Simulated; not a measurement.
## Magnetic state of YMn2Si2 from several starts

Does YMn2Si2 prefer parallel or opposed moments?

Program: an electronic-structure code. Level of theory: PBEsol; plane-wave spin-polarised DFT, collinear, PAW, self-consistent single point; PAW set soft_1. Results are calculated unless marked as measured.

This is a report of a sequence of runs, with most program output left out.

The database entry behind the starting cell has ideal inner coordinates that were not refined, so it need not match the best structure at ambient conditions.

In doubt: couplings from runs with rigid moments are approximate, which bears on exchange couplings and what follows from them.

### Step 1. The starting structure

The structure is tetragonal, space group I4/mmm (No. 139). Conventional cell: a = 3.924 Å, b = 3.924 Å, c = 10.457 Å, α = 90.00°, β = 90.00°, γ = 90.00°. Nearest to Y lie 8 Si at 3.07 Å and 8 Mn at 3.27 Å. Mn has 4 Si at 2.36 Å and 4 Mn at 2.77 Å and 4 Y at 3.27 Å nearest. Si has 4 Mn at 2.36 Å and 1 Si at 2.61 Å and 4 Y at 3.07 Å nearest. Farther neighbours are not listed.

Structure file:

```cif
data_structure
_symmetry_space_group_name_H-M 'P 1'
_symmetry_Int_Tables_number 1
_cell_length_a 5.9191
_cell_length_b 5.9191
_cell_length_c 5.9191
_cell_angle_alpha 141.284
_cell_angle_beta 141.284
_cell_angle_gamma 55.908
_cell_volume 80.51
loop_
_atom_site_label
_atom_site_type_symbol
_atom_site_fract_x
_atom_site_fract_y
_atom_site_fract_z
_atom_site_occupancy
Y1 Y 0.00000 0.00000 0.00000 1
Mn2 Mn 0.75000 0.25000 0.50000 1
Mn3 Mn 0.25000 0.75000 0.50000 1
Si4 Si 0.37500 0.37500 0.00000 1
Si5 Si 0.62500 0.62500 0.00000 1
```

### Step 2. Start 1: ferro ++

The first start has every moment pointing the same way.

input.yaml

```yaml
crystal:
  lattice:
    - [-1.962, 1.962, 5.2285]
    - [1.962, -1.962, 5.2285]
    - [1.962, 1.962, -5.2285]
  atoms:
    - { symbol: "Y", position: [0.0, 0.0, 0.0] }
    - { symbol: Mn, position: [0.75, 0.25, 0.5], spin: 3.5 }
    - { symbol: Mn, position: [0.25, 0.75, 0.5], spin: 3.5 }
    - { symbol: Si, position: [0.375, 0.375, 0.0] }
    - { symbol: Si, position: [0.625, 0.625, 0.0] }
magnetization:
  spin_polarized: true
kpoints:
  mp_grid: { grid: [14, 14, 14] }
hamiltonian:
  xc: pbesol
  pseudopotentials: { kind: paw, paw: { folder: soft_1 }, xc_functional: pbe }
scf:
  occupations: { method: fermi_dirac, width: 0.1 }
  lower_state_search: "off"
checkpoint:
  write: ground.run
  compress: false
  write_wavefunctions: false
  write_every: 100000
```

On the command line:

```
$ dft run input.yaml --threads 4 --pin off --max-ram 8192MiB --backend cpu --events-out ev --progress --plain --runs-dir out
```

The job ended after 16 s (4 threads of Intel Xeon Platinum 8488C (Sapphire Rapids), shared host; peak memory 1 GiB; 52 s of CPU time).

Site moment by atom:

| atom | site moment (μB) |
| --- | --- |
| Y1 | -0.05 |
| Mn2 | 1.79 |
| Mn3 | 1.79 |
| Si4 | -0.06 |
| Si5 | -0.06 |

The run ends ferromagnetic, with moments up to 1.79 μB.

### Step 3. Order 2, typed as antiferro +−

Opposed moments come next; the k mesh has the same density, so that energies compare.

input.yaml, as its differences from that of step 2:

```diff
@@ -8,3 +8,3 @@
     - { symbol: Mn, position: [0.75, 0.25, 0.5], spin: 3.5 }
-    - { symbol: Mn, position: [0.25, 0.75, 0.5], spin: 3.5 }
+    - { symbol: Mn, position: [0.25, 0.75, 0.5], spin: -3.5 }
     - { symbol: Si, position: [0.375, 0.375, 0.0] }
```

The job ended after 32 s (4 threads; peak memory 1.2 GiB).

Site moment by atom:

| atom | site moment (μB) |
| --- | --- |
| Y1 | 0.00 |
| Mn2 | 1.87 |
| Mn3 | -1.87 |
| Si4 | 0.00 |
| Si5 | 0.00 |

The run ends antiferromagnetic, with moments up to 1.87 μB, 54.3 meV an atom above the first run in free energy.

### Step 4. Run 3 (antiferro q=(1/2,1/2,1/2) +−−+)

Wavevectors q are in fractions of the reciprocal vectors of the first cell as typed.

The cell is doubled to 10 atoms to hold this order.

input.yaml, the sections that differ from step 3:

```yaml
crystal:
  lattice:
    - [-3.924, 3.924, 10.457]
    - [0.0, 0.0, 10.457]
    - [0.0, 3.924, 0.0]
  atoms:
    - { symbol: "Y", position: [0.0, 0.0, 0.0] }
    - { symbol: "Y", position: [0.5, 0.0, 0.0] }
    - { symbol: Mn, position: [0.0, 0.25, 0.5], spin: 3.5 }
    - { symbol: Mn, position: [0.5, 0.25, 0.5], spin: -3.5 }
    - { symbol: Mn, position: [0.5, 0.75, 0.5], spin: -3.5 }
    - { symbol: Mn, position: [0.0, 0.75, 0.5], spin: 3.5 }
    - { symbol: Si, position: [0.0, 0.375, 0.0] }
    - { symbol: Si, position: [0.5, 0.375, 0.0] }
    - { symbol: Si, position: [0.0, 0.625, 0.0] }
    - { symbol: Si, position: [0.5, 0.625, 0.0] }
kpoints:
  mp_grid: { grid: [7, 14, 14] }
# magnetization, hamiltonian, scf, checkpoint: as in step 3
```

The job ended after 24 s (4 threads; peak memory 2 GiB; 95 s of CPU time).

Site moment by atom:

| atom | site moment (μB) |
| --- | --- |
| Y1 | 0.00 |
| Y2 | 0.00 |
| Mn3 | 1.85 |
| Mn4 | -1.85 |
| Mn5 | -1.85 |
| Mn6 | 1.85 |
| Si7 | 0.00 |
| Si8 | 0.00 |
| Si9 | 0.00 |
| Si10 | 0.00 |

The run ends antiferromagnetic, with moments up to 1.85 μB, 59.7 meV an atom above the first run in free energy.

### Step 5. Order 4, typed as antiferro q=(1/2,1/2,1/2) +−+−

The density is converged from the given moments; the state reached depends on that start.

This order needs a doubled cell of 10 atoms.

input.yaml, as its differences from that of step 4:

```diff
@@ -10,4 +10,4 @@
     - { symbol: Mn, position: [0.5, 0.25, 0.5], spin: -3.5 }
-    - { symbol: Mn, position: [0.5, 0.75, 0.5], spin: -3.5 }
-    - { symbol: Mn, position: [0.0, 0.75, 0.5], spin: 3.5 }
+    - { symbol: Mn, position: [0.5, 0.75, 0.5], spin: 3.5 }
+    - { symbol: Mn, position: [0.0, 0.75, 0.5], spin: -3.5 }
     - { symbol: Si, position: [0.0, 0.375, 0.0] }
```

Wall time 21 s (4 threads); peak memory 2 GiB.

The run ends antiferromagnetic, with moments up to 1.84 μB, 4.07 meV an atom below the first run in free energy.

### Step 6. Start 5: antiferro q=(0,1/2,0) +−+−

A self-consistent run from these starting moments shows which magnetic state they lead to.

The cell is doubled to 10 atoms to hold this order.

This run holds the same structure in another cell (a 11.838 → 5.919 Å, b 10.457 → 11.838 Å, c 3.924 → 5.919 Å, α 90.0 → 141.3°, β 70.6 → 141.3°, γ 28.0 → 55.9°).

input.yaml, the sections that differ from step 5:

```yaml
crystal:
  lattice:
    - [-1.962, 1.962, 5.2285]
    - [3.924, -3.924, 10.457]
    - [1.962, 1.962, -5.2285]
  atoms:
    - { symbol: "Y", position: [0.0, 0.0, 0.0] }
    - { symbol: "Y", position: [0.0, 0.5, 0.0] }
    - { symbol: Mn, position: [0.75, 0.125, 0.5], spin: 3.5 }
    - { symbol: Mn, position: [0.75, 0.625, 0.5], spin: -3.5 }
    - { symbol: Mn, position: [0.25, 0.375, 0.5], spin: 3.5 }
    - { symbol: Mn, position: [0.25, 0.875, 0.5], spin: -3.5 }
    - { symbol: Si, position: [0.375, 0.1875, 0.0] }
    - { symbol: Si, position: [0.375, 0.6875, 0.0] }
    - { symbol: Si, position: [0.625, 0.3125, 0.0] }
    - { symbol: Si, position: [0.625, 0.8125, 0.0] }
kpoints:
  mp_grid: { grid: [14, 7, 14] }
# magnetization, hamiltonian, scf, checkpoint: as in step 5
```

Elapsed: 52 s, on 4 threads; peak memory 3.9 GiB.

The run ends antiferromagnetic, with moments up to 1.83 μB, 31.4 meV an atom above the first run in free energy.

### Step 7. The states side by side

Lowest of the starts tried; no proof of the ground state. Ranking, by row:

| typed order | final state | order kept | energy over the lowest (meV an atom) | energy (meV a magnetic atom) | largest moment (μB) | net moment (μB a cell) | atoms |
| --- | --- | --- | --- | --- | --- | --- | --- |
| antiferro q=(1/2,1/2,1/2) +-+- | antiferromagnetic | yes | 0 | 0 | 1.837 | 0 | 10 |
| ferro ++ | ferromagnetic | yes | 4.072 | 10.18 | 1.795 | 3.567 | 5 |
| antiferro q=(0,1/2,0) +-+- | antiferromagnetic | yes | 35.52 | 88.8 | 1.83 | 0 | 10 |
| antiferro +- | antiferromagnetic | yes | 58.34 | 145.8 | 1.866 | 0.001 | 5 |
| antiferro q=(1/2,1/2,1/2) +--+ | antiferromagnetic | yes | 63.78 | 159.5 | 1.854 | 0 | 10 |

### Step 8. Against a Heisenberg model

Couplings from a run on the lowest state (rigid moments), the nearest shells, then any above a tenth of the largest J:

| pair | distance (Å) | mean J (meV) | range within the shell (meV) |
| --- | --- | --- | --- |
| Mn–Mn | 2.77 | 10.0 | 0 |
| Mn–Mn | 3.92 | 7.74 | 0 |
| Mn–Mn | 5.23 | -0.174 | 0 |
| Mn–Mn | 5.55 | -0.267 | 0 |
| Mn–Mn | 5.92 | 1.32 | 0 |
| Mn–Mn | 6.20 | 0.759 | 0 |
| Mn–Mn | 6.54 | -1.58 | 2.4 |
| Mn–Mn | 7.62 | -0.0766 | 0 |

With E = −Σ J e·e over ordered pairs, summed pair by pair out to 9.83 Å, the orders cost (meV a magnetic atom):

| typed order | self-consistent | from the couplings |
| --- | --- | --- |
| antiferro q=(1/2,1/2,1/2) +-+- | 0.0 | 0.0 |
| ferro ++ | 10.2 | 7.6 |
| antiferro q=(0,1/2,0) +-+- | 88.8 | 90.0 |
| antiferro +- | 145.8 | 73.4 |
| antiferro q=(1/2,1/2,1/2) +--+ | 159.5 | 125.3 |

### Step 9. What came out

- lowest state found: antiferromagnetic (typed antiferro q=(1/2,1/2,1/2) +−+−)
- largest site moment in that state: 1.84 μB
- net moment a cell in that state: 0 μB
- next state: ferromagnetic, 10.2 meV a magnetic atom higher

In words: Of the runs that finished, the antiferromagnetic state from the start «antiferro q=(1/2,1/2,1/2) +−+−» lies lowest, with moments up to 1.84 μB, 10 meV a magnetic atom below the next, a ferromagnetic state. The moments on Mn change by no more than 4 % between the orders, so they keep their size. The couplings rank the orders otherwise than the self-consistent runs; why was not tested.

To bear in mind: Only free energies at a smearing of 0.1 eV are compared; with states at the Fermi level the differences shift at zero width. Only 5 distinct collinear end states were compared; further patterns, canted and longer-period orders are not in the ranking. The cell is a database entry; whether it is the phase that this substance takes at low temperature was not checked, so the results belong to this structure alone. The program's own search for lower states was off in the run that this rests on.

[Logs and program files are shortened in this print: banners, set-up blocks, solver, clock and traceback lines can be left out without a mark of their own.]

[Logs are printed without paths, hosts, clocks, repeated set-up lines and the standing remarks that a program may print on its own settings, such as how far it seeks lower states.]

[Hosts, paths, dates, database ids (printed as entryN), source tags and the programs' standing remarks are cut or masked in the printed files.]

[Where a cell is said to come from a database of computed structures, the database is the Materials Project.]
